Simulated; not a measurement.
# CuAu: the spin part of the Knight shift

Wanted: spin susceptibility and spin part of the Knight shift of CuAu, from the response to a Zeeman field.

Calculated with an electronic-structure code; DFT, PBE, plane-wave PAW, default files (PAW set soft_2), collinear spin, scalar-relativistic.

The database entry behind the starting cell is an old determination (1936), so it need not match the best structure at ambient conditions.

## (1) Set-up

Symmetry: P4/mmm, No. 123, tetragonal system. The conventional cell has a = 2.811 Å, b = 2.811 Å, c = 3.685 Å, α = 90.00°, β = 90.00°, γ = 90.00°. Nearest to Au lie 8 Cu at 2.71 Å and 4 Au at 2.81 Å. Cu has 8 Au at 2.71 Å and 4 Cu at 2.81 Å nearest. Farther neighbours are not listed.

The cell is an entry of the Crystallography Open Database; it need not be the form that is stable at ambient conditions.

## (2) Applying a field to the spins

A field acting on the spins alone polarises the electrons at the Fermi level, and through exchange the cores. The spin density that this leaves at a nucleus gives the contact field (2μ₀/3) μB ρ_s, and its ratio to B is the isotropic contact shift K; the spin-dipolar anisotropy is not included. The field, 300 T, is far above laboratory fields so that the moment stands clear of numerical noise; it splits the spins by 35 meV, against a smearing of 100 meV. The net moment comes from states near the Fermi level, so the mesh must be dense.

The input, input.yaml:

```yaml
crystal:
  lattice:
    - [2.8107494552, 0.0, 0.0]
    - [0.0, 2.8107494552, 0.0]
    - [0.0, 0.0, 3.685]
  atoms:
    - { symbol: Au, position: [0.0, 0.0, 0.0] }
    - { symbol: Cu, position: [0.5, 0.5, 0.5] }
kpoints:
  mp_grid: { grid: [19, 19, 15] }
scf:
  lower_state_search: "off"
  occupations: { method: fermi_dirac, width: 0.1 }
  convergence: { dr2_threshold: 1.0e-10 }
hamiltonian:
  xc: pbe
output:
  efg:
    contact_densities: true
    quadrupole_moments_barn: { Au: 0.547, Cu: -0.22 }
  forces: false
  dos: { de: 0.02 }
  write_density: true
  write_potential: true
  elf: true
  volumetric_format: npy
magnetization:
  spin_polarized: true
  magnetic_field: 300
```

On the command line:

```bash
$ dft run input.yaml --threads 4 --pin off --max-ram 8192MiB --backend cpu --events-out ev --progress --plain --runs-dir out
```

Numbers of over 12 decimals in the logs are rounded to 6 here.

The program printed:

```text
[a pick of lines, long numbers rounded; other set-up, energy and force rows are left out]
Functional definition: PBE
Basis set: ecut = 420 eV, 553 PW (Γ)
Symmetry: 16 space group operations
k-points: 440 of 5415
SCF iter   1: F=—  HF=-19777.613883 eV  |F-HF|=—  |Δ(HF+E_count)|=         —  Δρ=9.23e-2 (↑9.21e-2 ↓9.23e-2)  dr2=1.46e1  dr2_m=1.64e-5  M=0.009 μB ∫|m|=0.009 μB  β_m=1.00  ethr=3.10e-3  ⟨swp⟩=5.0  Hψ=80264  notcnv=0
preconditioner: auto → Kerker (q_TF=auto, 2.852 Å⁻¹)  [metal: Δε(μ)=0.004 eV  Ē_g=12.018 eV  σ=0.100 eV  W_gap=0.01  n_scr=14 (ndim 8)  ℏωp=32.3 eV  f_vac=0.000  D(μ)=0.52/eV (n_scr^D=2)]
SCF iter   2: F=—  HF=-19775.436052 eV  |F-HF|=—  |Δ(HF+E_count)|=    2.18e0  Δρ=4.33e-2 (↑4.33e-2 ↓4.32e-2)  dr2=3.71e0  dr2_m=2.70e-6  M=0.009 μB ∫|m|=0.009 μB  β_m=0.30  ethr=3.10e-3  ⟨swp⟩=2.6  Hψ=41910  notcnv=0  defer=204
SCF iter   3: F=—  HF=-19773.885565 eV  |F-HF|=—  |Δ(HF+E_count)|=    1.55e0  Δρ=4.57e-2 (↑2.30e-2 ↓4.57e-2)  dr2=4.55e-1  dr2_m=2.37e-1  M=0.914 μB ∫|m|=0.914 μB  ethr=3.10e-3  ⟨swp⟩=2.1  Hψ=39664  notcnv=0  defer=236
SCF iter   4: F=—  HF=-19774.561146 eV  |F-HF|=—  |Δ(HF+E_count)|=         —  Δρ=3.68e-2 (↑3.68e-2 ↓2.58e-2)  dr2=4.27e-1  dr2_m=2.05e-1  M=0.090 μB ∫|m|=0.090 μB  β_m=0.30  ethr=1.20e-3  ⟨swp⟩=1.3  Hψ=22327  notcnv=0  defer=220
SCF iter   5: F=—  HF=-19774.569327 eV  |F-HF|=—  |Δ(HF+E_count)|=   8.18e-3  Δρ=2.78e-2 (↑2.78e-2 ↓1.79e-2)  dr2=2.25e-1  dr2_m=1.04e-1  M=0.073 μB ∫|m|=0.073 μB  β_m=0.30  ethr=1.12e-3  ⟨swp⟩=1.9  Hψ=23678  notcnv=0  defer=222
SCF iter   6: F=—  HF=-19774.590300 eV  |F-HF|=—  |Δ(HF+E_count)|=   2.10e-2  Δρ=1.75e-2 (↑1.75e-2 ↓1.30e-2)  dr2=3.60e-2  dr2_m=5.19e-2  M=0.063 μB ∫|m|=0.063 μB  β_m=0.30  ethr=5.92e-4  ⟨swp⟩=2.1  Hψ=45921  notcnv=0  defer=245
SCF iter   7: F=—  HF=-19774.600384 eV  |F-HF|=—  |Δ(HF+E_count)|=         —  Δρ=2.17e-3 (↑1.97e-3 ↓2.17e-3)  dr2=4.86e-3  dr2_m=3.53e-5  M=0.011 μB ∫|m|=0.011 μB  β_m=1.00  ethr=9.49e-5  ⟨swp⟩=5.2  Hψ=58433  notcnv=0  defer=204
SCF iter   8: F=—  HF=-19774.599674 eV  |F-HF|=—  |Δ(HF+E_count)|=   7.10e-4  Δρ=1.46e-3 (↑1.46e-3 ↓1.44e-3)  dr2=2.71e-3  dr2_m=1.55e-7  M=0.012 μB ∫|m|=0.012 μB  β_m=1.00  ethr=1.28e-5  ⟨swp⟩=1.0  Hψ=28162  notcnv=0  defer=205
SCF iter   9: F=—  HF=-19774.599582 eV  |F-HF|=—  |Δ(HF+E_count)|=   9.14e-5  Δρ=7.93e-4 (↑7.92e-4 ↓7.93e-4)  dr2=1.08e-3  dr2_m=6.40e-9  M=0.013 μB ∫|m|=0.013 μB  β_m=0.30  ethr=7.13e-6  ⟨swp⟩=2.1  Hψ=27903  notcnv=0  defer=205
SCF iter  10: F=—  HF=-19774.599659 eV  |F-HF|=—  |Δ(HF+E_count)|=   7.63e-5  Δρ=6.90e-4 (↑6.90e-4 ↓6.84e-4)  dr2=8.31e-4  dr2_m=7.38e-9  M=0.013 μB ∫|m|=0.013 μB  β_m=0.48  ethr=2.83e-6  ⟨swp⟩=1.0  Hψ=20855  notcnv=0  defer=205
SCF iter  11: F=—  HF=-19774.599609 eV  |F-HF|=—  |Δ(HF+E_count)|=   4.99e-5  Δρ=3.87e-4 (↑3.69e-4 ↓3.87e-4)  dr2=1.30e-4  dr2_m=3.29e-8  M=0.013 μB ∫|m|=0.013 μB  β_m=0.54  ethr=2.19e-6  ⟨swp⟩=2.0  Hψ=26170  notcnv=0  defer=205
SCF iter  12: F=—  HF=-19774.599565 eV  |F-HF|=—  |Δ(HF+E_count)|=   4.33e-5  Δρ=1.53e-4 (↑1.53e-4 ↓1.43e-4)  dr2=4.83e-5  dr2_m=1.76e-8  M=0.013 μB ∫|m|=0.013 μB  β_m=0.59  ethr=3.43e-7  ⟨swp⟩=2.4  Hψ=31851  notcnv=0  defer=205
SCF iter  13: F=—  HF=-19774.599574 eV  |F-HF|=—  |Δ(HF+E_count)|=   8.56e-6  Δρ=1.50e-4 (↑1.44e-4 ↓1.50e-4)  dr2=2.22e-5  dr2_m=3.38e-9  M=0.013 μB ∫|m|=0.013 μB  β_m=0.79  ethr=1.27e-7  ⟨swp⟩=2.0  Hψ=25346  notcnv=0  defer=205
SCF iter  14: F=—  HF=-19774.599577 eV  |F-HF|=—  |Δ(HF+E_count)|=   3.50e-6  Δρ=6.68e-5 (↑6.68e-5 ↓6.67e-5)  dr2=5.28e-6  dr2_m=3.29e-11  M=0.013 μB ∫|m|=0.013 μB  β_m=0.80  ethr=5.85e-8  ⟨swp⟩=1.0  Hψ=20855  notcnv=0  defer=205
SCF iter  15: F=—  HF=-19774.599569 eV  |F-HF|=—  |Δ(HF+E_count)|=   8.92e-6  Δρ=1.69e-5 (↑1.69e-5 ↓1.69e-5)  dr2=3.61e-7  dr2_m=2.94e-12  M=0.013 μB ∫|m|=0.013 μB  β_m=0.80  ethr=1.39e-8  ⟨swp⟩=2.3  Hψ=29752  notcnv=0  defer=205
SCF iter  16: F=—  HF=-19774.599567 eV  |F-HF|=—  |Δ(HF+E_count)|=   1.69e-6  Δρ=3.05e-6 (↑3.05e-6 ↓2.91e-6)  dr2=1.03e-8  dr2_m=2.85e-12  M=0.013 μB ∫|m|=0.013 μB  β_m=0.90  ethr=9.50e-10  ⟨swp⟩=2.0  Hψ=30098  notcnv=0  defer=205
SCF iter  17: F=—  HF=-19774.599567 eV  |F-HF|=—  |Δ(HF+E_count)|=   1.21e-9  Δρ=3.76e-7 (↑3.74e-7 ↓3.76e-7)  dr2=1.53e-10  dr2_m=3.45e-14  M=0.013 μB ∫|m|=0.013 μB  β_m=0.94  ethr=2.72e-11  ⟨swp⟩=2.0  Hψ=30663  notcnv=0  defer=205
SCF iter  18: F=-19774.599567 eV  HF=-19774.599567 eV  |F-HF|=7.28e-12  |Δ(HF+E_count)|=  1.09e-11  Δρ=8.77e-8 (↑8.77e-8 ↓8.68e-8)  dr2=8.86e-12  dr2_m=2.49e-14  M=0.013 μB ∫|m|=0.013 μB  ethr=1.00e-12  ⟨swp⟩=4.0  Hψ=47552  notcnv=0
SCF converged after 18 iterations
Magnetization: 0.0128 μB (19.0064 up, 18.9936 down)
Absolute magnetization: 0.0128 μB (∫|ρ↑−ρ↓|, with the PAW one-centre terms)
Per-site moments (μB) at R_I (Å): [(0.00484131, 1.117941), (0.00455165, 1.117941)]
Free energy (F): -19774.599567 eV
Fermi energy:    19.009438 eV
--- PAW observables at the nuclei: V_zz in 10²¹ V/m², potentials from the cell's mean, atoms counted from 1 ---
  atom   1  Au V_zz =    +6.095274   η = 0.0000   by run symmetry: allowed   C_q = +80.6185 MHz
            electrostatic potential = -16459.179339 V   contact ρ = 13078626.236227 e/Å³   contact ρ_s (e/Å³): all electrons +0.575598, valence +0.589794
  atom   2  Cu V_zz =    -0.936046   η = 0.0000   by run symmetry: allowed   C_q = +4.9794 MHz
            electrostatic potential = -3767.028348 V   contact ρ = 147552.221627 e/Å³   contact ρ_s (e/Å³): all electrons +0.049884, valence +0.057987
--- Band table (eV; the first three rows and the last of 880) ---
  k-point 0 ↑: bands = ["-93.2966", "-86.8774", "-50.6888", "-50.6730", "-50.6730", "-38.3001", "-38.2452", "-38.2452", "9.1680", "12.3558", "12.5095", "14.9081", "14.9081", "15.9728", "16.1505", "16.8411", "17.2935", "17.5156", "17.5156", "21.0417", "26.9851", "28.9671", "28.9671", "35.6612"]
  k-point 1 ↑: bands = ["-93.2966", "-86.8774", "-50.6888", "-50.6730", "-50.6730", "-38.3003", "-38.2452", "-38.2452", "9.2228", "12.3658", "12.5282", "14.9189", "14.9189", "15.9815", "16.1352", "16.8257", "17.2836", "17.4805", "17.4805", "20.6749", "27.4355", "29.0732", "29.0732", "35.2695"]
  k-point 2 ↑: bands = ["-93.2967", "-86.8774", "-50.6888", "-50.6730", "-50.6730", "-38.3010", "-38.2452", "-38.2452", "9.3845", "12.3947", "12.5820", "14.9508", "14.9508", "16.0067", "16.0916", "16.7798", "17.2548", "17.3813", "17.3813", "19.8079", "28.5527", "29.3852", "29.3852", "34.7374"]
  k-point 439 ↓: bands = ["-93.2559", "-86.8285", "-50.6508", "-50.6508", "-50.6475", "-38.3491", "-38.3491", "-38.2403", "12.4118", "13.2565", "13.2746", "15.4000", "15.8085", "15.8286", "15.9520", "16.8838", "17.3317", "17.3848", "23.7369", "24.2772", "24.4471", "25.3870", "25.6714", "26.1668"]
```

Elapsed: 17 s, on 4 threads of Arm Neoverse V1, shared host; peak memory 0.73 GiB.

The moment is 0.0128 μB a cell, a spin susceptibility of 11.9 × 10⁻⁶ emu per mole of atoms. With 7.769 T for 1 e/Å³:

```csv
site,nucleus,contact shift (ppm),from valence states,rest (mostly cores)
Au,197Au,14900,15300,-368
Cu,63Cu,1290,1500,-210
```

The split depends on the files: semicore shells that they treat as valence count in the first part.

Spin density in the ac plane at fractional y = 0.000, with atoms of Au within 0.2 Å of it.

Ten even steps from '0' (0.22 × 1e-3 e/Å³) to '9' (3.13 × 1e-3 e/Å³):
```
865531000013556
543310000001334
331100000000113
110000000000001
000000000000000
000000000000000
000000000000000
000000000000000
000000000000000
000000000000000
000000000000000
000000000000000
000000000000000
000000000000000
110000000000001
331100000000113
543310000001334
865531000013556
986641000014668
```
Columns run along a (2.8 Å), rows up along c (3.7 Å). Atoms in or near the plane, at fractional coordinates: Au at (0.00, 0.00).

## (3) Is the response linear?

The shift is a ratio that holds only while the moment grows in step with the field, so the field is doubled.

input.yaml: that of step 2 with these lines changed.

```diff
@@ -21,9 +21,4 @@
   forces: false
-  dos: { de: 0.02 }
-  write_density: true
-  write_potential: true
-  elf: true
-  volumetric_format: npy
 magnetization:
   spin_polarized: true
-  magnetic_field: 300
+  magnetic_field: 600
```

The program printed:

```text
[a pick of lines, long numbers rounded; other set-up, energy and force rows are left out]
[...]
Basis set: ecut = 420 eV, 553 PW (Γ)
[... 1 set-up line as in the run before ...]
k-points: 440 of 5415
[...]
SCF converged after 19 iterations
Magnetization: 0.0255 μB (19.0127 up, 18.9873 down)
Absolute magnetization: 0.0255 μB (∫|ρ↑−ρ↓|)
Per-site moments (μB) at R_I (Å): [(0.00964653, 1.117941), (0.00908155, 1.117941)]
Free energy (F): -19774.599899 eV
Fermi energy:    19.009047 eV
[...]
atom   1  Au V_zz =    +6.095681   η = 0.0000   by run symmetry: allowed   C_q = +80.6239 MHz
[...]
atom   2  Cu V_zz =    -0.935008   η = 0.0000   by run symmetry: allowed   C_q = +4.9738 MHz
[...]
```

The job ended after 16 s (4 threads; peak memory 0.71 GiB).

The moment goes from 0.0128 to 0.0255 μB, a factor of 1.99, and the shift of Au from 14900 to 14800 ppm. The response is linear on all sites, to 3 % of the larger of shift and valence part or 3 ppm; the largest move is -62 ppm, on Au.

## (4) Other settings

Each row names what differs in the settings from the first run, the PAW files staying the same unless named (PBE, default files (PAW set soft_2), mesh 19×19×15, fermi dirac smearing of 0.1 eV, cutoff 420 eV, 300 T). Shifts in ppm; times on 4 threads of Arm Neoverse V1, shared host.

```csv
run,time,χ_s (10⁻⁶ emu/mol),Au,Cu
first run,17 s,11.9,14900,1290
"r2SCAN, cutoff 500 eV",42 s,11.8,16200,1460
gaussian 0.1 eV,15 s,16.2,22300,1650
fermi dirac 0.025 eV,15 s,18.3,26400,1930
2000 T,14 s,11.5,14100,1260
mesh 28×28×22,43 s,10.5,12800,1170
```

## (5) Outcome

```json
{
  "197Au contact shift": "14900 ppm",
  "63Cu contact shift": "1290 ppm",
  "spin susceptibility": "11.9 × 10⁻⁶ emu per mole of atoms"
}
```

In words: The spin part of the Knight shift is 14900 ppm on Au and 1290 ppm on Cu in the first run. For its size, with shifts under 60 ppm counted as 60, Au moves most with the settings. Another form of smearing at the same width (gaussian) changes the shift of Au by +49 %; it is narrower in effect than Fermi-Dirac smearing, so mesh noise enters. The finer mesh 28×28×22 changes the shift of Au by -14 %; at least one site moves by over 5 %, so the first run is not converged in the mesh. Narrowing the smearing to 0.025 eV on the same mesh changes the shift of Au by +77 %; a narrower smearing also needs a finer mesh, so this mixes a real change with noise. Another functional changes the shift of Au by +9 % (r2SCAN, with its higher cutoff). Over the rows of this table on the first cell the shift spans 12800 to 26400 ppm on Au and 1170 to 1930 ppm on Cu. 1 further run of this session (failed, refused or on trial settings) is not shown. The orbital shift is left out; on d- and f-block metals such as Au and Cu it can be large. Spin-orbit coupling is missing.

[Logs are printed without paths, hosts, clocks, repeated set-up lines and the standing remarks that a program may print on its own settings, such as how far it seeks lower states.]

[Hosts, paths, dates, database ids (printed as entryN), source tags and the programs' standing remarks are cut or masked in the printed files.]
